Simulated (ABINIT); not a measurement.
# A GW chain in ABINIT: SiC (Moissanite)

Wanted: ground state, empty states, screening and self-energy for SiC (Moissanite).

Program: ABINIT 10.8.3. Level of theory: LDA and many-body steps on it, plane waves. Results are calculated unless marked as measured.

**The experiments to reproduce.**

- Gap 3 eV: optical absorption onset, approximate; UV-Vis-NIR transmission; bulk crystal (400 micron semi-insulating 6H-SiC wafer) (“Effects of energetic ion irradiation on WSe2/SiC heterostructures”, 2017, pmc:5482891).

- Gap 3.03 eV: indirect gap, experimental literature value; quoted from earlier experiment; bulk crystal (quoted in “Charge spill-out and work function of few-layer graphene on SiC(0001)”, 2018, arxiv:1806.04908).

- Gap 3.02 eV: band gap at cryogenic temperature; bulk crystal (literature value) (quoted in “Silicon carbide diodes for neutron detection”, 2020, arxiv:2009.14696).

Report form: the programs' logs are mostly left out.

### Step 1. Set-up

Symmetry: P6_3mc, No. 186, hexagonal system. The conventional cell has a = 3.081 Å, b = 3.081 Å, c = 15.125 Å, α = 90.00°, β = 90.00°, γ = 120.00°. Nearest to Si lie 4 C at 1.88 to 1.90 Å. Nearest to Si lie 4 C at 1.89 Å. Nearest to C lie 4 Si at 1.88 to 1.89 Å. Nearest to C lie 4 Si at 1.89 Å. C has 4 Si at 1.89 to 1.90 Å nearest. Farther neighbours are not listed.

Coordinates:

```cif
data_structure
_symmetry_space_group_name_H-M 'P 1'
_symmetry_Int_Tables_number 1
_cell_length_a 3.0810
_cell_length_b 3.0810
_cell_length_c 15.1248
_cell_angle_alpha 90.000
_cell_angle_beta 90.000
_cell_angle_gamma 120.000
_cell_volume 124.34
loop_
_atom_site_label
_atom_site_type_symbol
_atom_site_fract_x
_atom_site_fract_y
_atom_site_fract_z
_atom_site_occupancy
Si1 Si 0.00000 0.00000 0.00000 1
Si2 Si 0.00000 0.00000 0.50000 1
Si3 Si 0.33333 0.66667 0.16640 1
Si4 Si 0.66667 0.33333 0.66640 1
Si5 Si 0.66667 0.33333 0.33290 1
Si6 Si 0.33333 0.66667 0.83290 1
C7 C 0.33333 0.66667 0.04120 1
C8 C 0.66667 0.33333 0.54120 1
C9 C 0.66667 0.33333 0.20800 1
C10 C 0.33333 0.66667 0.70800 1
C11 C 0.00000 0.00000 0.37460 1
C12 C 0.00000 0.00000 0.87460 1
```

The cell and positions come from the Crystallography Open Database and are kept as given unless a step says otherwise.

### Step 2. Ground state

This step: ABINIT 10.8.3; DFT, LDA, plane waves, norm-conserving pseudopotentials.

The ground-state density comes first.

File run.abi:

```
acell 3*1.0 Angstrom
rprim 
  3.081000000023 -0.000000000005 0.000000000000
  -1.540500000007 2.668224269083 0.000000000000
  0.000000000000 0.000000000000 15.124800000000
ntypat 2
znucl 14 6
natom 12
typat 1 1 1 1 1 1 2 2 2 2 2 2
xred 
  0.000000000000 0.000000000000 0.000000000000
  0.000000000000 0.000000000000 0.500000000000
  0.333333333333 0.666666666667 0.166400000000
  0.666666666667 0.333333333333 0.666400000000
  0.666666666667 0.333333333333 0.332900000000
  0.333333333333 0.666666666667 0.832900000000
  0.333333333333 0.666666666667 0.041200000000
  0.666666666667 0.333333333333 0.541200000000
  0.666666666667 0.333333333333 0.208000000000
  0.333333333333 0.666666666667 0.708000000000
  0.000000000000 0.000000000000 0.374600000000
  0.000000000000 0.000000000000 0.874600000000
pp_dirpath "pseudos"
pseudos "Si.upf, C.upf"
ecut 37
ngkpt 6 6 2
nshiftk 1
shiftk 0 0 0
kptopt 1
chksymbreak 0
nband 34
occopt 1
tolvrs 1e-10
nstep 60
prtwf 0
optforces 0
optstress 0
indata_prefix "in"
outdata_prefix "out"
tmpdata_prefix "tmp"
```

Command:

```
OMP_NUM_THREADS=1 mpirun -n 4 abinit run.abi > log
```

Elapsed: 42 s, on 4 MPI ranks of Arm Neoverse V2, shared host; peak memory 0.46 GiB.

Numbers from this step:

- total energy: -1684.3162 eV
- gap: 1.978 eV
- k of the valence top: 0, 0, 0
- k of the conduction bottom: 0.5, 0, 0
- least direct gap: 3.087 eV

The gap is indirect, with the least direct gap 1.11 eV higher.

### Step 3. Bands along the symmetry lines

The cheap functional maps the bands first; the places of the edges decide which points the dearer methods must see.

run.abi: that of step 2 with these lines changed.

```diff
@@ -25,14 +25,53 @@
 ecut 37
-ngkpt 6 6 2
-nshiftk 1
-shiftk 0 0 0
-kptopt 1
-chksymbreak 0
-nband 34
-occopt 1
-tolvrs 1e-10
-nstep 60
+iscf -2
+irdden 1
+kptopt 0
+nkpt 39
+kpt 
+  0.00000000 0.00000000 0.00000000
+  0.12500000 0.00000000 0.00000000
+  0.25000000 0.00000000 0.00000000
+  0.37500000 0.00000000 0.00000000
+  0.50000000 0.00000000 0.00000000
+  0.45833333 0.08333333 0.00000000
+  0.41666666 0.16666666 0.00000000
+  0.37500000 0.25000000 0.00000000
+  0.33333333 0.33333333 0.00000000
+  0.25000000 0.25000000 0.00000000
+  0.16666666 0.16666666 0.00000000
+  0.08333333 0.08333333 0.00000000
+  0.00000000 0.00000000 0.00000000
+  0.00000000 0.00000000 0.12500000
+  0.00000000 0.00000000 0.25000000
+  0.00000000 0.00000000 0.37500000
+  0.00000000 0.00000000 0.50000000
+  0.12500000 0.00000000 0.50000000
+  0.25000000 0.00000000 0.50000000
+  0.37500000 0.00000000 0.50000000
+  0.50000000 0.00000000 0.50000000
+  0.45833333 0.08333333 0.50000000
+  0.41666666 0.16666666 0.50000000
+  0.37500000 0.25000000 0.50000000
+  0.33333333 0.33333333 0.50000000
+  0.25000000 0.25000000 0.50000000
+  0.16666666 0.16666666 0.50000000
+  0.08333333 0.08333333 0.50000000
+  0.00000000 0.00000000 0.50000000
+  0.50000000 0.00000000 0.50000000
+  0.50000000 0.00000000 0.37500000
+  0.50000000 0.00000000 0.25000000
+  0.50000000 0.00000000 0.12500000
+  0.50000000 0.00000000 0.00000000
+  0.33333333 0.33333333 0.50000000
+  0.33333333 0.33333333 0.37500000
+  0.33333333 0.33333333 0.25000000
+  0.33333333 0.33333333 0.12500000
+  0.33333333 0.33333333 0.00000000
+istwfk *1
+nband 39
+nbdbuf 10
+tolwfr 1e-07
+nstep 50
 prtwf 0
-optforces 0
-optstress 0
+prtvol 0
 indata_prefix "in"
```

Run time: 56 s. Hardware: 4 MPI ranks; peak memory 0.53 GiB; 3.7 min of CPU time.

This step gave:

```yaml
gap: 1.972 eV
k_of_the_valence_top: 0, 0, 0
k_of_the_conduction_bottom: 0.5, 0, 0.25
least_direct_gap: 3.087 eV
```

The gap is 1.972 eV, −0.006 eV from the run before at this level.

Electronic bands along the path, in eV, zero at the top of the highest filled band:

```csv
point,band 21,band 22,band 23,band 24,band 25,band 26,band 27,band 28
Γ,-0.29,-0.04,0.00,0.00,5.12,5.29,5.69,6.21
halfway,-1.18,-1.10,-0.71,-0.54,3.59,3.83,4.29,4.94
M,-1.85,-1.77,-1.67,-1.11,1.98,2.15,3.15,3.84
halfway,-2.44,-2.23,-2.01,-1.78,2.80,3.45,4.43,4.86
K,-3.16,-2.21,-2.08,-2.08,3.41,3.41,3.68,4.98
halfway,-1.78,-1.74,-1.31,-0.72,4.72,4.80,4.89,4.98
Γ,-0.29,-0.04,0.00,0.00,5.12,5.29,5.69,6.21
halfway,-0.20,-0.20,-0.02,-0.02,5.14,5.25,5.76,6.11
A,-0.10,-0.10,-0.10,-0.10,5.19,5.19,5.93,5.93
halfway,-1.00,-1.00,-0.71,-0.71,3.70,3.70,4.65,4.65
L,-1.72,-1.72,-1.32,-1.32,2.02,2.02,3.37,3.37
halfway,-2.69,-2.69,-1.68,-1.68,3.15,3.15,4.40,4.40
H,-2.64,-2.64,-2.27,-2.27,3.59,3.59,4.25,4.25
halfway,-1.96,-1.96,-0.85,-0.85,4.67,4.67,5.05,5.05
A,-0.10,-0.10,-0.10,-0.10,5.19,5.19,5.93,5.93
jump to L,-1.72,-1.72,-1.32,-1.32,2.02,2.02,3.37,3.37
halfway,-2.01,-1.65,-1.54,-1.16,1.97,2.11,3.22,3.61
M,-1.85,-1.77,-1.67,-1.11,1.98,2.15,3.15,3.84
jump to H,-2.64,-2.64,-2.27,-2.27,3.59,3.59,4.25,4.25
halfway,-2.99,-2.34,-2.17,-2.17,3.50,3.50,3.84,4.73
K,-3.16,-2.21,-2.08,-2.08,3.41,3.41,3.68,4.98
```

### Step 4. Empty states on the mesh, 3×3×1 mesh, 317 bands

The sums over transitions need many empty states on a uniform mesh; this step solves for them.

File run.abi:

```
acell 3*1.0 Angstrom
rprim 
  3.081000000023 -0.000000000005 0.000000000000
  -1.540500000007 2.668224269083 0.000000000000
  0.000000000000 0.000000000000 15.124800000000
ntypat 2
znucl 14 6
natom 12
typat 1 1 1 1 1 1 2 2 2 2 2 2
xred 
  0.000000000000 0.000000000000 0.000000000000
  0.000000000000 0.000000000000 0.500000000000
  0.333333333333 0.666666666667 0.166400000000
  0.666666666667 0.333333333333 0.666400000000
  0.666666666667 0.333333333333 0.332900000000
  0.333333333333 0.666666666667 0.832900000000
  0.333333333333 0.666666666667 0.041200000000
  0.666666666667 0.333333333333 0.541200000000
  0.666666666667 0.333333333333 0.208000000000
  0.333333333333 0.666666666667 0.708000000000
  0.000000000000 0.000000000000 0.374600000000
  0.000000000000 0.000000000000 0.874600000000
pp_dirpath "pseudos"
pseudos "Si.upf, C.upf"
ecut 37
ngkpt 3 3 1
nshiftk 1
shiftk 0 0 0
kptopt 1
chksymbreak 0
iscf -2
irdden 1
istwfk *1
nband 317
nbdbuf 28
tolwfr 1e-09
nstep 60
prtvol 0
indata_prefix "in"
outdata_prefix "out"
tmpdata_prefix "tmp"
```

Command:

```
OMP_NUM_THREADS=1 mpirun -n 3 abinit run.abi > log
```

The job ended after 2.2 min (3 MPI ranks; peak memory 0.46 GiB; 6.6 min of CPU time).

This step gave:

| Quantity | Value |
| --- | --- |
| gap | 2.751 eV |
| k of the valence top | 0, 0, 0 |
| k of the conduction bottom | 0.3333, 0, 0 |
| least direct gap | 3.583 eV |
| k points computed | 3 |
| lowest point of the top converged band, above the valence top | 79.5345 eV |

On this mesh the gap is 2.751 eV. The earlier step found 1.978 eV, so this mesh misses an edge.

### Step 5. Screening, 3×3×1 mesh, 289 bands, screening to 130.6 eV

The RPA dielectric matrix is built and inverted for each q.

This step: RPA screening on LDA, plane waves, norm-conserving pseudopotentials.

run.abi: that of step 4 with these lines changed.

```diff
@@ -30,10 +30,11 @@
 chksymbreak 0
-iscf -2
-irdden 1
 istwfk *1
-nband 317
-nbdbuf 28
-tolwfr 1e-09
-nstep 60
-prtvol 0
+occopt 1
+irdwfk 1
+optdriver 3
+nband 289
+ecuteps 4.8
+inclvkb 2
+awtr 1
+symchi 1
 indata_prefix "in"
```

Command:

```
OMP_NUM_THREADS=1 mpirun -n 4 abinit run.abi > log
```

The job ended after 66 s (4 MPI ranks; peak memory 1.6 GiB; 4.4 min of CPU time).

This step gave:

| Property | Result |
| --- | --- |
| ε∞ with local fields, on this mesh, along the program's q direction | 9.991 |
| the same without local fields | 10.90 |
| plasma frequency | 23.07 eV |
| plane waves in the screening matrix | 407 |

Local fields lower ε∞ by 8 %. On a Γ-centred mesh this coarse the value itself is usually too large, while a short band sum pulls it down.

### Step 6. Self-energy, 3×3×1 mesh, 289 bands, screening to 130.6 eV

The self-energy is evaluated for the states that the input lists, and the levels follow from it, in one-shot runs by the linearised quasiparticle equation.

This step: G0W0 on LDA, plane waves, norm-conserving pseudopotentials.

run.abi: that of step 5 with these lines changed.

```diff
@@ -33,8 +33,19 @@
 irdwfk 1
-optdriver 3
+optdriver 4
 nband 289
+gwcalctyp 0
+ecutsigx 37
+symsigma 1
+nkptgw 3
+kptgw 
+  0.0000000000 0.0000000000 0.0000000000
+  0.3333333333 0.0000000000 0.0000000000
+  0.3333333333 0.3333333333 0.0000000000
+bdgw 
+  1 28
+  1 28
+  1 28
 ecuteps 4.8
-inclvkb 2
-awtr 1
-symchi 1
+irdscr 1
+ppmodel 1
 indata_prefix "in"
```

The job ended after 2.9 min (4 MPI ranks; peak memory 1.4 GiB).

Numbers from this step:

```yaml
g0w0_gap_on_the_points_computed: 3.550 eV
starting_gap_on_the_mesh: 2.751 eV
k_of_the_valence_top: 0, 0, 0
k_of_the_conduction_bottom: 0.3333, 0, 0
z_at_the_valence_top: 0.792
z_at_the_conduction_bottom: 0.812
least_direct_g0w0_gap_on_the_computed_points: 4.522 eV
```

The gap on the mesh goes from 2.75 eV to 3.55 eV, a correction of +0.80 eV. The start differs from the 1.98 eV found before because the two sample other k points.

Limits: finite bands, cutoff and mesh; coarse k mesh. v1 is the top filled band, c1 the lowest empty one. Levels before and after the correction, in eV, zero at the valence-band top of each column:

```csv
,conduction bottom,valence top
Kohn-Sham,2.75,0.00
G0W0,3.55,0.00
```

```csv
,level,energy (eV)
Kohn-Sham,Γ v3,-0.036
Kohn-Sham,Γ v2-v1,0.000
Kohn-Sham,Γ c1,5.122
Kohn-Sham,Γ c2,5.293
Kohn-Sham,Γ c3,5.693
Kohn-Sham,(0.333 0 0) v3,-1.452
Kohn-Sham,(0.333 0 0) v2,-1.086
Kohn-Sham,(0.333 0 0) v1,-0.832
Kohn-Sham,(0.333 0 0) c1,2.751
Kohn-Sham,(0.333 0 0) c2,2.851
Kohn-Sham,(0.333 0 0) c3,3.670
G0W0,Γ v3,0.000
G0W0,Γ v2-v1,-0.041
G0W0,Γ c1,6.049
G0W0,Γ c2,6.212
G0W0,Γ c3,6.610
G0W0,(0.333 0 0) v3,-1.659
G0W0,(0.333 0 0) v2,-1.183
G0W0,(0.333 0 0) v1,-0.972
G0W0,(0.333 0 0) c1,3.550
G0W0,(0.333 0 0) c2,3.666
G0W0,(0.333 0 0) c3,4.521
```

### Step 7. Where the time went

Times are wall times on the hardware named with each run, good to a factor of about two.

```csv
step,time,share,memory (GiB)
ground state,42 s,9 %,0.46
bands along the symmetry lines,56 s,12 %,0.53
empty states on the mesh,2.2 min,28 %,0.46
screening,66 s,14 %,1.6
self-energy,2.9 min,37 %,1.4
```

### Step 8. What came out

| Quantity | Value |
| --- | --- |
| LDA gap | 1.97 eV, indirect |
| G0W0 gap on the mesh | 3.55 eV |
| G0W0 gap over the zone (rigid shift) | 2.77 eV |
| GW settings | 3×3×1 mesh, 289 bands, screening to 130.6 eV, Godby-Needs plasmon pole |
| known limits | not at the basis limit; coarse k mesh |

**Reading.** G0W0 moves the gap on the mesh from 2.75 eV to 3.55 eV (+0.80 eV), with Z of 0.79 and 0.81 at the edges. The mesh misses the band edges by 0.78 eV in all; a rigid shift gives 2.77 eV for the zone. Local fields lower the RPA ε∞ on this mesh from 10.90 to 9.99; a Γ-centred mesh this coarse tends to raise both, most where the direct gap is narrow, while a short band sum lowers them. Against experiment, by G0W0@LDA: the gap of 2.77 eV lies −0.23 eV from the measured 3 eV (optical, 2017); the gap of 2.77 eV lies −0.26 eV from the measured 3.03 eV (indirect, quoted 2018); the gap of 2.77 eV lies −0.25 eV from the measured 3.02 eV (kind not stated, quoted 2020). An exciton line or allowed optical edge lies below the quasiparticle gap by the binding energy; a forbidden edge can push the onset above it. The calculation has static nuclei and no excitons; a measured gap holds zero-point and thermal motion, which mostly lowers it. Bands and cutoff are finite, so the gap is not at the basis limit. The miss can reach some tenths of an eV and take either sign; the mesh is an error of its own. A denser mesh or path gives a starting gap of 1.97 eV: the GW mesh misses a band edge, so its gaps are not the fundamental one. The 3×3×1 mesh is coarse for this cell, which bears on the long-range parts of exchange and screening.

[Paths, hosts, dates, memory and timing lines, banners, echoed tables and standing remarks are left out of the program output.]

[Logs are printed without paths, hosts, clocks, repeated set-up lines and the standing remarks that a program may print on its own settings, such as how far it seeks lower states.]

[Runs of the session that timed out or met a known fault of the program may be left out.]

[Hosts, paths, dates, database ids (printed as entryN), source tags and the programs' standing remarks are cut or masked in the printed files.]

[G0W0 gaps are taken among the corrected bands and points alone; a level outside them can change the order at an edge.]

[Where the unnamed code stands beside ABINIT at settings called matched, ABINIT's density can come from a denser mesh and the files from another edition; pairs whose starting gaps differed by over 0.03 eV were left out, so agreement reads better than it is.]
